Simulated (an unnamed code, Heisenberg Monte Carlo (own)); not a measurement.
# Two sublattices by hand: the ordering temperature of Fe3Ge

Fe3Ge holds two kinds of magnetic site. Work out the mean-field ordering temperature by hand from the computed couplings, and check the program's value.

Program: the unnamed code. Level of theory: PBEsol; plane-wave spin-polarised DFT, collinear, default PAW files, exchange couplings from one run's states. Results are calculated unless marked as measured.

In doubt: couplings from runs with rigid moments are approximate, which bears on exchange couplings and what follows from them.

**1. Set-up**

The structure is cubic, space group Fm-3m (No. 225). Conventional cell: a = 5.751 Å, b = 5.751 Å, c = 5.751 Å, α = 90.00°, β = 90.00°, γ = 90.00°. Nearest to Fe lie 8 Fe at 2.49 Å. Nearest to Fe lie 4 Ge at 2.49 Å and 4 Fe at 2.49 Å. Ge has 8 Fe at 2.49 Å nearest. Farther neighbours are not listed.

**2. The couplings**

input.yaml

```yaml
crystal:
  lattice:
    - [0.0, 2.8755854299, 2.8755854299]
    - [2.8755854299, 0.0, 2.8755854299]
    - [2.8755854299, 2.8755854299, 0.0]
  atoms:
    - { symbol: Fe, position: [0.5, 0.5, 0.5], spin: 2.6 }
    - { symbol: Fe, position: [0.25, 0.25, 0.25], spin: 1.6 }
    - { symbol: Fe, position: [0.75, 0.75, 0.75], spin: 1.6 }
    - { symbol: Ge, position: [0.0, 0.0, 0.0] }
magnetization:
  spin_polarized: true
kpoints:
  mp_grid: { grid: [14, 14, 14] }
  band_path:
    path:
      - [0.0, 0.0, 0.0]
      - [0.5, 0.0, 0.5]
      - [0.625, 0.25, 0.625]
      - [0.375, 0.375, 0.75]
      - [0.0, 0.0, 0.0]
      - [0.5, 0.5, 0.5]
      - [0.5, 0.25, 0.75]
    npoints: 11
hamiltonian:
  xc: pbesol
scf:
  occupations: { method: fermi_dirac, width: 0.1 }
  lower_state_search: "off"
output:
  write_bands: true
  eigenstates:
    nscf_kmesh: { grid: [16, 16, 16] }
    top_band: c46
    exchange_couplings: { magnetic: [{ species: Fe }] }
checkpoint:
  read: ground.run
```

On the command line:

```bash
$ dft run input.yaml --threads 2 --pin off --max-ram 5120MiB --backend cpu --events-out ev --progress --plain --runs-dir out
```

Numbers of over 12 decimals in the logs are rounded to 6 here.

The program printed:

```text
[...]
k-point 0 ↑: bands = [... 27 lower, 16.7031, 17.2604, 17.2604, 17.2604, 17.5167, 17.5167, 20.0638, 21.8646, ... 6 higher]
  k-point 1 ↑: bands = [... 27 lower, 16.6953, 17.1665, 17.2037, 17.2037, 17.5257, 17.5257, 20.0327, 21.7768, ... 6 higher]
  k-point 2 ↑: bands = [... 27 lower, 16.6716, 16.9427, 17.0706, 17.0706, 17.5226, 17.5226, 19.9161, 21.3859, ... 6 higher]
  k-point 103 ↓: bands = [... 27 lower, 17.4559, 18.1664, 18.8449, 18.8742, 18.9700, 19.0474, 19.6026, 19.6440, ... 6 higher]
[key lines of the parts left out:]
SCF converged after 3 iterations
Magnetization: 5.6267 μB (33.8134 up, 28.1866 down)
Free energy (F): -17600.616988 eV
Fermi energy:    18.050612 eV
```

Run time: 2.8 min. Hardware: 2 threads of Arm Neoverse V1, shared host; peak memory 0.81 GiB; 5.5 min of CPU time.

No rotation is typed; constrained moments failed or did not fit here, and the run fell back to rigid ones.

This run about the ferromagnetic state, at rigid moments, gave the couplings below, with E = −Σ J_ij e_i·e_j over ordered pairs of unit vectors. The magnetic atoms fall into two kinds: Fe(A) (Fe1) and Fe(B) (Fe2 and Fe3). For one atom of each kind the table lists the shells whose term z × |J| reaches 3 % of the larger total from either end (a cut chosen so that the result stays within 4 % of the full sum); s is +1 for parallel and −1 for opposed moments in this state.

| from | to | distance (Å) | z | s | J (meV) | z s J (meV) |
| --- | --- | --- | --- | --- | --- | --- |
| Fe(A) | Fe(A) | 4.07 | 12 | +1 | 0.639 | 7.67 |
| Fe(A) | Fe(B) | 2.49 | 8 | +1 | 20.3 | 162 |
| Fe(A) | Fe(B) | 4.77 | 24 | +1 | 0.677 | 16.2 |
| Fe(A) | Fe(B) | 6.27 | 24 | +1 | 0.259 | 6.22 |
| Fe(B) | Fe(A) | 2.49 | 4 | +1 | 20.3 | 81.2 |
| Fe(B) | Fe(A) | 4.77 | 12 | +1 | 0.677 | 8.12 |
| Fe(B) | Fe(A) | 6.27 | 12 | +1 | 0.259 | 3.11 |
| Fe(B) | Fe(B) | 2.88 | 6 | +1 | 4.89 | 29.3 |
| Fe(B) | Fe(B) | 4.07 | 12 | +1 | -2.78 | -33.4 |
| Fe(B) | Fe(B) | 4.98 | 4 | +1 | -1.69 | -6.76 |

**3. The molecular fields**

Let m_A and m_B be the thermal means along each atom's own direction. Each pair counts twice, so an atom of kind a feels h_a = 2 Σ_b M_ab m_b, with M_ab the sum of z s J from a to the atoms of kind b. For classical unit spins m_a ≈ h_a/(3 k_BT) near the transition, so order sets in where k_BT = (2/3) λ, with λ the largest eigenvalue of M.

| M (meV) | to Fe(A) | to Fe(B) |
| --- | --- | --- |
| from Fe(A) | 7.668 | 184.9 |
| from Fe(B) | 92.43 | -10.78 |

λ = (M_AA + M_BB)/2 + √[((M_AA − M_BB)/2)² + M_AB M_BA] = -1.556 + √[(9.224)² + 17087] = 129 meV, so T = 2 × 129.5 / (3 × 0.08617) = 1002 K. The program, with all shells, gives 1004 K.

**4. Summary of results**

| Item | Value |
| --- | --- |
| largest eigenvalue of M | 129 meV |
| mean-field temperature by hand | 1002 K |
| mean-field temperature of the program | 1004 K |

**Reading.** The 2 × 2 matrix gives a mean-field temperature of 1002 K, 0.19 % from the program's value. The eigenvector has m_B/m_A = 0.66: just below the transition Fe(A) carries the larger order. With fluctuations the other estimates are 676 K by Tyablikov, 675 K by Monte Carlo (own code), smoothed heat-capacity peak and 746 K by its susceptibility peak.

To bear in mind: On simple test lattices, Monte Carlo cells of this size put the heat-capacity peak about 5 % under the transition. Couplings at another state differ pair by pair by 35 % of their summed size (both at rigid moments), so a Heisenberg model is only rough here. In sibling runs with other settings (the functional; 4 of 4 at rigid moments) the mean-field temperature, where this order stays the lowest by its couplings, runs from 894 to 1741 K. This exercise is set only for crystals whose listed pairs give the program's mean-field value within 4 %, so that agreement is no test of the method. Temperatures are for classical spins of fixed length. Couplings at rigid moments can miss size and sign. Moments collapsed or turned in other starts, so a Heisenberg model is a rough guide here. The cell is a computed entry of a database, at its computed volume; whether it is the phase that this substance takes at low temperature was not checked, so the results belong to this structure alone. The program's own search for lower states was off in the run that this rests on.

[Logs and program files are shortened in this print: banners, set-up blocks, solver, clock and traceback lines can be left out without a mark of their own.]

[Logs are printed without paths, hosts, clocks, repeated set-up lines and the standing remarks that a program may print on its own settings, such as how far it seeks lower states.]

[Hosts, paths, dates, database ids (printed as entryN), source tags and the programs' standing remarks are cut or masked in the printed files.]

[Where a cell is said to come from a database of computed structures, the database is the Materials Project.]
